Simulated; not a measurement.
# The AlP/InP superlattice along [001]: levels across the interface

How do the two sides of the AlP/InP superlattice along [001] line up? Spin–orbit coupling is left out of the bands throughout.

Program: an electronic-structure code. Level of theory: DFT, LDA, plane-wave PAW, scalar-relativistic; PAW set soft_1. Results are calculated unless marked as measured.

### 1. Starting point

The cell holds 16 atoms: 4 Al, 8 P and 4 In. Its edges and angles: a = 4.072 Å, b = 4.072 Å, c = 22.173 Å, α = 90.0°, β = 90.0°, γ = 90.0°. It derives from AlP and InP. How the cell was made: superlattice; lower half AlP; upper half InP; 8 atomic planes a side; in-plane lattice 5.7585 Å as the cubic edge; in-plane lattice (Å): 5.7585. The structure's axis is c.

### 2. Relaxation

Atoms near a foreign or missing neighbour move off the ideal sites, so they are relaxed first.

Contents of input.yaml:

```yaml
crystal:
  lattice:
    - [4.0718743995, 0.0, 0.0]
    - [0.0, 4.0718743995, 0.0]
    - [0.0, 0.0, 22.173]
  atoms:
    - { symbol: Al, position: [0.0, 0.0, 0.0] }
    - { symbol: P, position: [0.5, 0.0, 0.0576461237] }
    - { symbol: Al, position: [0.5, 0.5, 0.1152922473] }
    - { symbol: P, position: [0.0, 0.5, 0.172938371] }
    - { symbol: Al, position: [0.0, 0.0, 0.2305844947] }
    - { symbol: P, position: [0.5, 0.0, 0.2882306183] }
    - { symbol: Al, position: [0.5, 0.5, 0.345876742] }
    - { symbol: P, position: [0.0, 0.5, 0.4035228656] }
    - { symbol: In, position: [0.0, 0.0, 0.4611689893] }
    - { symbol: P, position: [0.5, 0.0, 0.5285228656] }
    - { symbol: In, position: [0.5, 0.5, 0.595876742] }
    - { symbol: P, position: [0.0, 0.5, 0.6632306183] }
    - { symbol: In, position: [0.0, 0.0, 0.7305844947] }
    - { symbol: P, position: [0.5, 0.0, 0.797938371] }
    - { symbol: In, position: [0.5, 0.5, 0.8652922473] }
    - { symbol: P, position: [0.0, 0.5, 0.9326461237] }
kpoints:
  mp_grid: { grid: [6, 6, 2] }
scf:
  occupations: { method: fermi_dirac, width: 0.02 }
  n_extra_bands: 16
hamiltonian:
  xc: lda
  pseudopotentials: { kind: paw, paw: { folder: soft_1 }, xc_functional: pbe }
output:
  forces: true
relax:
  f_tol: 0.03
  max_steps: 40
  cell: { fix: [a, b, angles] }
```

The run is started by

```bash
$ dft run input.yaml --threads 4 --pin off --max-ram 11264MiB --backend cpu --events-out ev --progress --plain --runs-dir out
```

Numbers of over 12 decimals in the logs are rounded to 6 here.

What it wrote:

```text
scf.n_extra_bands = 16 over 52 filled bands (N_el = 104.0): the run solves 68 bands
Engine: dft, x86_64-unknown-linux-gnu
Pseudopotentials: kind: paw
Pseudopotential: Al, paw, valence charge 3, recommended cutoff 420 eV (normal), soft_1/Al.paw
Pseudopotential: P, paw, valence charge 5, recommended cutoff 420 eV (normal), soft_1/P.paw
Pseudopotential: In, paw, valence charge 13, recommended cutoff 420 eV (normal), soft_1/In.paw
Functional definition: SPW92
  exchange = slater_x
  correlation = pw_c
Crystal: 16 atoms, lattice volume = 367.632 Å³
Basis set: ecut = 420 eV, 7195 PW (Γ)
Bands: 68, of which v1, the nominal top of the filled ones, is band 52 counted from 1 (51 counted from 0)
Symmetry: 4 space group operations
Space group: Pmm2 (ITA 25), of the structure as read, at distance tolerance 7.2e-5 Å
k-points: 32 of 72
Non-local potential: Al, projectors of the file, l = 0: 2, l = 1: 2, l = 2: 1
Non-local potential: P, projectors of the file, l = 0: 2, l = 1: 2, l = 2: 1
Non-local potential: In, projectors of the file, l = 0: 2, l = 1: 2, l = 2: 2, l = 3: 1
PAW form: soft (Blöchl's): semilocal exchange-correlation on the pseudo side does not see the compensation charge
PAW frozen core: Al, regenerated for the run's functional, and the local potential with it (the file was generated under x = pbe(κ = 0.804, μ = 0.219515), c = pbe(β = 0.066725))
PAW frozen core: P, regenerated for the run's functional, and the local potential with it (the file was generated under x = pbe(κ = 0.804, μ = 0.219515), c = pbe(β = 0.066725))
PAW frozen core: In, regenerated for the run's functional, and the local potential with it (the file was generated under x = pbe(κ = 0.804, μ = 0.219515), c = pbe(β = 0.066725))
PAW one-centre angular grid: Al, 110 points (default); XC on 64 Gauss nodes
PAW one-centre angular grid: P, 110 points (default); XC on 64 Gauss nodes
PAW one-centre angular grid: In, 590 points (default); XC on 64 Gauss nodes
Initial density: superposition of atomic densities (chi_scale 0.1, normalization cell, long waves kept (reshape's long-wave potential 0.52 eV rms))
Initial wavefunctions: pseudopotential atomic-orbital guess
Functional: x = slater, c = lda
SCF iter   1: F=—  HF=-29696.351401 eV  |F-HF|=—  |Δ(HF+E_count)|=         —  Δρ=3.75e-2  dr2=8.37e0  ethr=3.10e-3  ⟨swp⟩=9.7  Hψ=11480  notcnv=0  defer=26
preconditioner: auto → Resta (q_TF=auto, 2.211 Å⁻¹)  ε∞=3.8  [insulator: Δε(μ)=1.422 eV  Ē_g=11.804 eV  σ=0.020 eV  W_gap=1.00  n_scr=70 (ndim 8)  ℏωp=19.8 eV  f_vac=0.000  D(μ)=0.00/eV (n_scr^D=0)  ε∞_Penn≈3.8]
SCF iter   2: F=—  HF=-29694.422822 eV  |F-HF|=—  |Δ(HF+E_count)|=    1.93e0  Δρ=2.05e-2  dr2=2.17e0  ethr=3.10e-3  ⟨swp⟩=2.5  Hψ=3491  notcnv=0  defer=273
SCF iter   3: F=—  HF=-29693.821879 eV  |F-HF|=—  |Δ(HF+E_count)|=   6.01e-1  Δρ=2.64e-3  dr2=3.32e-2  ethr=2.08e-3  ⟨swp⟩=3.3  Hψ=3188  notcnv=0  defer=274
SCF iter   4: F=—  HF=-29693.822360 eV  |F-HF|=—  |Δ(HF+E_count)|=   4.82e-4  Δρ=8.22e-4  dr2=3.08e-3  ethr=3.19e-5  ⟨swp⟩=3.3  Hψ=4607  notcnv=0  defer=272
SCF iter   5: F=—  HF=-29693.822334 eV  |F-HF|=—  |Δ(HF+E_count)|=   2.59e-5  Δρ=2.53e-4  dr2=2.48e-4  ethr=2.96e-6  ⟨swp⟩=2.0  Hψ=3584  notcnv=0  defer=272
SCF iter   6: F=—  HF=-29693.822418 eV  |F-HF|=—  |Δ(HF+E_count)|=   8.40e-5  Δρ=3.47e-5  dr2=5.95e-6  ethr=2.39e-7  ⟨swp⟩=2.9  Hψ=3637  notcnv=0  defer=272
SCF iter   7: F=—  HF=-29693.822528 eV  |F-HF|=—  |Δ(HF+E_count)|=   1.10e-4  Δρ=6.82e-6  dr2=5.47e-7  ethr=5.72e-9  ⟨swp⟩=2.6  Hψ=3671  notcnv=0  defer=272
SCF iter   8: F=-29693.822528 eV  HF=-29693.822528 eV  |F-HF|=1.65e-8  |Δ(HF+E_count)|=   3.29e-8  Δρ=2.21e-6  dr2=2.78e-8  ethr=9.62e-11  ⟨swp⟩=5.6  Hψ=7584  notcnv=0
SCF 1 converged in 8 iterations: F = -29693.822528 eV  dr2 = 2.78e-8
  greatest PAW one-centre occupation: 0.982 electrons in one spin orbital (limit 2), on the In atom at site 14 (counted from 0), in its partial waves of l = 2
relax step   1: F+E_penalty+E_count = -29693.82252810 eV  Δ(F+E_penalty+E_count) = +0.000e0 eV  max|allowed force component| = 1.508e0 eV/Å  Δτ_max = 0.0000 Å  P = -2.084 GPa  Ω = 367.632 Å³  fix = [a, b, alpha, beta, gamma]  reactions: a -2.977, b -2.209 GPa  (8 SCF iters, dr2 threshold 1.00e-7 eV, accepted)
Crystal: 16 atoms, lattice volume = 362.550 Å³
Basis set: ecut = 420 eV, 7113 PW (Γ)
Initial density: handed on by an earlier stage of this run
Initial wavefunctions: those handed on with the density
iter 1 solved again at ethr=3.10e-4 eV; its pass at ethr=3.10e-3 eV (dr2=3.23e-1 eV) is discarded
SCF iter   1: F=—  HF=-29694.224373 eV  |F-HF|=—  |Δ(HF+E_count)|=         —  Δρ=9.64e-3  dr2=3.35e-1  ethr=3.10e-4  ⟨swp⟩=4.2  Hψ=12904  notcnv=0  defer=5
preconditioner: auto → Resta (q_TF=auto, 2.216 Å⁻¹)  ε∞=3.9  [insulator: Δε(μ)=0.847 eV  Ē_g=11.691 eV  σ=0.020 eV  W_gap=1.00  n_scr=70 (ndim 8)  ℏωp=19.9 eV  f_vac=0.000  D(μ)=0.00/eV (n_scr^D=0)  ε∞_Penn≈3.9]
SCF iter   2: F=—  HF=-29694.166738 eV  |F-HF|=—  |Δ(HF+E_count)|=   5.76e-2  Δρ=5.07e-3  dr2=7.84e-2  ethr=3.10e-4  ⟨swp⟩=4.2  Hψ=2832  notcnv=0  defer=8
SCF iter   3: F=—  HF=-29694.150793 eV  |F-HF|=—  |Δ(HF+E_count)|=   1.59e-2  Δρ=6.95e-4  dr2=2.88e-3  ethr=7.53e-5  ⟨swp⟩=4.2  Hψ=3782  notcnv=0  defer=48
SCF iter   4: F=—  HF=-29694.150600 eV  |F-HF|=—  |Δ(HF+E_count)|=   1.93e-4  Δρ=1.41e-4  dr2=2.07e-4  ethr=2.77e-6  ⟨swp⟩=2.7  Hψ=3433  notcnv=0  defer=58
SCF iter   5: F=—  HF=-29694.150676 eV  |F-HF|=—  |Δ(HF+E_count)|=   7.63e-5  Δρ=4.76e-5  dr2=9.13e-6  ethr=1.99e-7  ⟨swp⟩=2.1  Hψ=3640  notcnv=0  defer=58
SCF iter   6: F=-29694.150676 eV  HF=-29694.150677 eV  |F-HF|=6.27e-7  |Δ(HF+E_count)|=   5.39e-7  Δρ=1.44e-5  dr2=9.15e-7  ethr=1.54e-9  ⟨swp⟩=6.2  Hψ=8516  notcnv=0
SCF 2 converged in 6 iterations: F = -29694.150676 eV  dr2 = 9.15e-7
  greatest PAW one-centre occupation: 0.982 electrons in one spin orbital (limit 2), on the In atom at site 8 (counted from 0), in its partial waves of l = 2
relax step   2: F+E_penalty+E_count = -29694.15067620 eV  Δ(F+E_penalty+E_count) = -3.281e-1 eV  max|allowed force component| = 3.687e-1 eV/Å  Δτ_max = 0.1648 Å  P = -1.410 GPa  Ω = 362.550 Å³  energy of the carried Pulay correction = +4.974e-4 eV  fix = [a, b, alpha, beta, gamma]  reactions: a -2.291, b -2.115 GPa  (6 SCF iters, dr2 threshold 1.60e-6 eV, accepted)
Crystal: 16 atoms, lattice volume = 363.031 Å³
Basis set: ecut = 420 eV, 7129 PW (Γ)
iter 1 solved again at ethr=9.68e-6 eV; its pass at ethr=3.10e-3 eV (dr2=1.01e-2 eV) is discarded
[...]
SCF 3 converged in 6 iterations: F = -29694.166102 eV  dr2 = 2.74e-8
  greatest PAW one-centre occupation: 0.982 electrons in one spin orbital (limit 2), on the In atom at site 12 (counted from 0), in its partial waves of l = 2
relax step   3: F+E_penalty+E_count = -29694.16610205 eV  Δ(F+E_penalty+E_count) = -1.543e-2 eV  max|allowed force component| = 3.163e-2 eV/Å  Δτ_max = 0.0517 Å  P = -1.516 GPa  Ω = 363.031 Å³  energy of the carried Pulay correction = +4.499e-4 eV  fix = [a, b, alpha, beta, gamma]  reactions: a -2.305, b -2.284 GPa  (6 SCF iters, dr2 threshold 1.60e-6 eV, accepted)
[...]
relax step   4: F+E_penalty+E_count = -29694.16620370 eV  Δ(F+E_penalty+E_count) = -1.017e-4 eV  max|allowed force component| = 1.275e-3 eV/Å  Δτ_max = 0.0030 Å  P = -1.545 GPa  Ω = 363.187 Å³  energy of the carried Pulay correction = +4.346e-4 eV  fix = [a, b, alpha, beta, gamma]  reactions: a -2.320, b -2.319 GPa  (6 SCF iters, dr2 threshold 6.25e-8 eV, accepted)
Initial wavefunctions: pseudopotential atomic-orbital guess (no wavefunctions were taken with the density)
iter 1 solved again at ethr=1.28e-6 eV; its pass at ethr=3.10e-3 eV (dr2=1.33e-3 eV) is discarded
SCF iter   1: F=—  HF=-29694.165693 eV  |F-HF|=—  |Δ(HF+E_count)|=         —  Δρ=1.07e-5  dr2=6.58e-8  ethr=1.28e-6  ⟨swp⟩=4.5  Hψ=18086  notcnv=0
eigensolver tolerance schedule: the retry pair's looser diagonalisation over-reported the residual by 20260.27 of it (diagonalisation noise at an unbounded share of the residual, at the tolerance the schedule requests for it); recorded, not acted on — ethr = c·dr2/N_el stays at c = 1.0e-1
preconditioner: auto → Resta (q_TF=auto, 2.215 Å⁻¹)  ε∞=3.9  [insulator: Δε(μ)=0.957 eV  Ē_g=11.711 eV  σ=0.020 eV  W_gap=1.00  n_scr=70 (ndim 8)  ℏωp=19.9 eV  f_vac=0.000  D(μ)=0.00/eV (n_scr^D=0)  ε∞_Penn≈3.9]
SCF iter   2: F=—  HF=-29694.165803 eV  |F-HF|=—  |Δ(HF+E_count)|=   1.10e-4  Δρ=5.22e-6  dr2=1.74e-8  ethr=6.32e-11  ⟨swp⟩=4.3  Hψ=6064  notcnv=0
SCF iter   3: F=—  HF=-29694.165803 eV  |F-HF|=—  |Δ(HF+E_count)|=   1.54e-8  Δρ=1.44e-6  dr2=1.41e-9  ethr=1.67e-11  ⟨swp⟩=2.3  Hψ=3045  notcnv=0
iter 4 did not close the SCF: its close was put off for the readings that it lacked (scf_convergence_deferred on its scf_iter line)
SCF iter   4: F=-29694.165803 eV  HF=-29694.165803 eV  |F-HF|=1.46e-11  |Δ(HF+E_count)|=   1.00e-9  Δρ=1.15e-7  dr2=2.22e-11  ethr=1.35e-12  ⟨swp⟩=2.2  Hψ=3445  notcnv=0
iter 5 did not close the SCF: its close was put off for the readings that it lacked (scf_convergence_deferred on its scf_iter line)
SCF iter   5: F=-29694.165803 eV  HF=-29694.165803 eV  |F-HF|=7.28e-12  |Δ(HF+E_count)|=  3.64e-12  Δρ=3.43e-8  dr2=3.84e-12  ethr=1.00e-12  ⟨swp⟩=1.1  Hψ=2178  notcnv=0
iter 6 did not close the SCF: its close was put off for the readings that it lacked (scf_convergence_deferred on its scf_iter line)
SCF iter   6: F=-29694.165803 eV  HF=-29694.165803 eV  |F-HF|=7.28e-12  |Δ(HF+E_count)|=  7.28e-12  Δρ=3.33e-9  dr2=5.18e-14  ethr=1.00e-12  ⟨swp⟩=1.0  Hψ=2177  notcnv=0
iter 7 did not close the SCF: its close was put off for the readings that it lacked (scf_convergence_deferred on its scf_iter line)
SCF iter   7: F=-29694.165803 eV  HF=-29694.165803 eV  |F-HF|=7.28e-12  |Δ(HF+E_count)|=  7.28e-12  Δρ=1.15e-9  dr2=7.60e-15  ethr=1.00e-12  ⟨swp⟩=1.1  Hψ=2194  notcnv=0
SCF iter   8: F=-29694.165803 eV  HF=-29694.165803 eV  |F-HF|=0.00e0  |Δ(HF+E_count)|=    0.00e0  Δρ=4.94e-10  dr2=1.13e-15  ethr=1.00e-12  ⟨swp⟩=2.1  Hψ=5195  notcnv=0
SCF 5 converged in 8 iterations: F = -29694.165803 eV  dr2 = 1.13e-15
relax step   5: F+E_penalty+E_count = -29694.16580293 eV  Δ(F+E_penalty+E_count) = +4.008e-4 eV  max|allowed force component| = 1.271e-3 eV/Å  Δτ_max = 0.0000 Å  P = -1.547 GPa  Ω = 363.187 Å³  fix = [a, b, alpha, beta, gamma]  reactions: a -2.320, b -2.320 GPa  stress off target by 2.74e-4 GPa on what of the cell is left free  SCF on the basis re-selected at this cell (its energy is not comparable with the rows above)  (8 SCF iters)
basis re-selected at this cell: Δ(F+E_penalty+E_count) = +4.008e-4 eV, ΔP = -0.001 GPa vs the last step (what re-selecting the basis moved, of the pressure what is left beyond the Pulay correction that the steps carried, after the strain that the cell walked since its last selection, with what the two solves' SCF thresholds leave and, on support functions, any second-order correction that the steps lacked; it is no m [...]
SCF converged after 8 iterations
Free energy (F): -29694.165803 eV
Harris-Foulkes:  -29694.165803 eV  (|F-HF|=0.00e0)
Internal energy: -29694.165803 eV  (E = F + TS)
E sigma→0 (E₀):  -29694.165803 eV
Fermi energy:    6.541531 eV
--- Per-component energies (eV) ---
  E_band       = -228.917695
  E_kinetic    = 1522.094321
  E_local      = -11050.816058  (includes V_loc(G=0)·N_el)
  E_nonlocal   = 1632.547944
  E_hartree    = 4918.400268
  E_xc         = -1294.410259
  E_vxc        = -969.516009  (∫ρ·V_xc dr)
  E_paw        = -22294.938103  (= ΣΔE_a)
  E_vpaw       = -1200.028753  (= ΣTr[D̂ρ^β])
  E_aug_tail   = 0.000321  (compensation charges beyond the density's cutoff)
  E_ewald      = -3129.344055
  E_core_change = 2.299818  (= ΣΔE_core)
  E_smearing   = -0.000000  (= −TS)
  E_closure    = -0.000000  (closes the sum)
  Σ components = -29694.165803   (vs F -29694.165803, Δ=0.00e0)
--- Forces (eV/Å), atoms counted from 1 ---
  atom   1  Al     0.00000000    -0.00000000    -0.00026462
  atom   2  P      0.00000000    -0.00000000    -0.00034320
  atom   3  Al    -0.00000000     0.00000000     0.00084345
  atom   4  P      0.00000000    -0.00000000    -0.00012046
  atom   5  Al     0.00000000    -0.00000000    -0.00003611
  atom   6  P     -0.00000000     0.00000000     0.00057586
  atom   7  Al    -0.00000000     0.00000000     0.00014716
  atom   8  P      0.00000000    -0.00000000    -0.00004122
  atom   9  In     0.00000000    -0.00000000    -0.00010148
  atom  10  P     -0.00000000     0.00000000     0.00061114
  atom  11  In     0.00000000    -0.00000000    -0.00049491
  atom  12  P      0.00000000    -0.00000000    -0.00035071
  atom  13  In    -0.00000000     0.00000000     0.00075188
  atom  14  P      0.00000000    -0.00000000    -0.00127231
  atom  15  In    -0.00000000     0.00000000     0.00024546
  atom  16  P      0.00000000    -0.00000000    -0.00016507
  max |Σ_I F_I| component: 1.51e-5 eV/Å
--- Stress (GPa, compression-positive) ---
       -2.320412       0.000000       0.000000
        0.000000      -2.319526      -0.000000
        0.000000      -0.000000      -0.000274
  P = ⅓ Tr σ = -1.5467 GPa (-15.467 kbar)
--- Relaxed structure (4 steps of the walk, 4 accepted, 1 SCFs on fresh bases) ---
  F+E_penalty+E_count = -29694.16580293 eV   max|allowed force component| = 1.271e-3 eV/Å   (the final SCF, on the basis selected at the relaxed cell)
  cell:  # Å, volume = 363.1872 Å³
    - [4.0718743995, 0, 0]
    - [0, 4.0718743995, 0]
    - [0, 0, 21.904928]
  atoms:
    - { symbol: Al, position: [-4.713020067723104e-18, 0, -0.00519718] }
    - { symbol: P, position: [0.5, 0, 0.052519] }
    - { symbol: Al, position: [0.5, 0.5, 0.110293] }
    - { symbol: P, position: [-4.4076969093531505e-18, 0.5, 0.168078] }
    - { symbol: Al, position: [-4.2828036842231115e-18, 0, 0.225862] }
    - { symbol: P, position: [0.5, 0, 0.283640] }
    - { symbol: Al, position: [0.5, 0.5, 0.341362] }
    - { symbol: P, position: [-4.861847927149719e-18, 0.5, 0.398162] }
    - { symbol: In, position: [4.5118077768600195e-18, 0, 0.466144] }
    - { symbol: P, position: [0.5, 0, 0.533446] }
    - { symbol: In, position: [0.5, 0.5, 0.600765] }
    - { symbol: P, position: [4.407827665648918e-18, 0.5, 0.668091] }
    - { symbol: In, position: [4.3795842518338965e-18, 0, 0.735414] }
    - { symbol: P, position: [0.5, 0, 0.802734] }
    - { symbol: In, position: [0.5, 0.5, 0.870030] }
    - { symbol: P, position: [4.863708689587992e-18, 0.5, 0.938009] }
```

Elapsed: 49 s, on 4 threads of Intel Xeon Platinum 8488C (Sapphire Rapids), shared host; peak memory 1.2 GiB.

Step by step:

| step | energy less that of the first step (eV) | largest force component (eV/Å) | pressure (GPa) | volume (Å³) |
| --- | --- | --- | --- | --- |
| 1 | 0.0000 | 1.5078 | -2.08 | 367.63 |
| 2 | -0.3281 | 0.3687 | -1.41 | 362.55 |
| 3 | -0.3436 | 0.0316 | -1.52 | 363.03 |
| 4 | -0.3437 | 0.0013 | -1.55 | 363.19 |
| 5* | -0.3433 | 0.0013 | -1.55 | 363.19 |

Relaxation steps marked * repeat the geometry before them on a plane-wave basis chosen anew for their cell, so energy and pressure can jump there.

The run keeps the 4 symmetry operations that it works with, so distortions that break them were not tested.

| cell as run | before | after | change |
| --- | --- | --- | --- |
| a (Å) | 4.072 | 4.072 | +0.0 % |
| b (Å) | 4.072 | 4.072 | +0.0 % |
| c (Å) | 22.173 | 21.905 | -1.2 % |
| volume (Å³/atom) | 22.98 | 22.70 | -1.2 % |

The atoms that moved most (Å, as changes of fractional coordinates times the final cell):

| atom | dx | dy | dz | length |
| --- | --- | --- | --- | --- |
| P16 | 0.000 | 0.000 | 0.117 | 0.117 |
| P8 | 0.000 | 0.000 | -0.117 | 0.117 |
| Al1 | 0.000 | 0.000 | -0.114 | 0.114 |
| P2 | 0.000 | 0.000 | -0.112 | 0.112 |
| Al3 | 0.000 | 0.000 | -0.110 | 0.110 |
| In9 | 0.000 | 0.000 | 0.109 | 0.109 |
| P10 | 0.000 | 0.000 | 0.108 | 0.108 |
| In11 | 0.000 | 0.000 | 0.107 | 0.107 |

Final coordinates:

```cif
data_structure
_symmetry_space_group_name_H-M 'P 1'
_symmetry_Int_Tables_number 1
_cell_length_a 4.0719
_cell_length_b 4.0719
_cell_length_c 21.9049
_cell_angle_alpha 90.000
_cell_angle_beta 90.000
_cell_angle_gamma 90.000
_cell_volume 363.19
loop_
_atom_site_label
_atom_site_type_symbol
_atom_site_fract_x
_atom_site_fract_y
_atom_site_fract_z
_atom_site_occupancy
Al1 Al 0.00000 0.00000 0.99480 1
P2 P 0.50000 0.00000 0.05252 1
Al3 Al 0.50000 0.50000 0.11029 1
P4 P 0.00000 0.50000 0.16808 1
Al5 Al 0.00000 0.00000 0.22586 1
P6 P 0.50000 0.00000 0.28364 1
Al7 Al 0.50000 0.50000 0.34136 1
P8 P 0.00000 0.50000 0.39816 1
In9 In 0.00000 0.00000 0.46614 1
P10 P 0.50000 0.00000 0.53345 1
In11 In 0.50000 0.50000 0.60077 1
P12 P 0.00000 0.50000 0.66809 1
In13 In 0.00000 0.00000 0.73541 1
P14 P 0.50000 0.00000 0.80273 1
In15 In 0.50000 0.50000 0.87003 1
P16 P 0.00000 0.50000 0.93801 1
```

Numbers from this step:

```
free energy         : -29694.1658 eV
Fermi energy        : 6.542 eV
gap by band count   : 0.9570 eV
symmetry operations : 4
pressure            : -1.547 GPa
```

The relaxation ends with a largest force component of 0.0013 eV/Å.

(Continued in part 2 of 3.)

[Logs are printed without paths, hosts, clocks, repeated set-up lines and the standing remarks that a program may print on its own settings, such as how far it seeks lower states.]

[Hosts, paths, dates, database ids (printed as entryN), source tags and the programs' standing remarks are cut or masked in the printed files.]

[Maps of the electrostatic potential energy from the program leave out the sawtooth potential of an applied field or a dipole correction, so their vacuum need not be flat; work functions include it.]
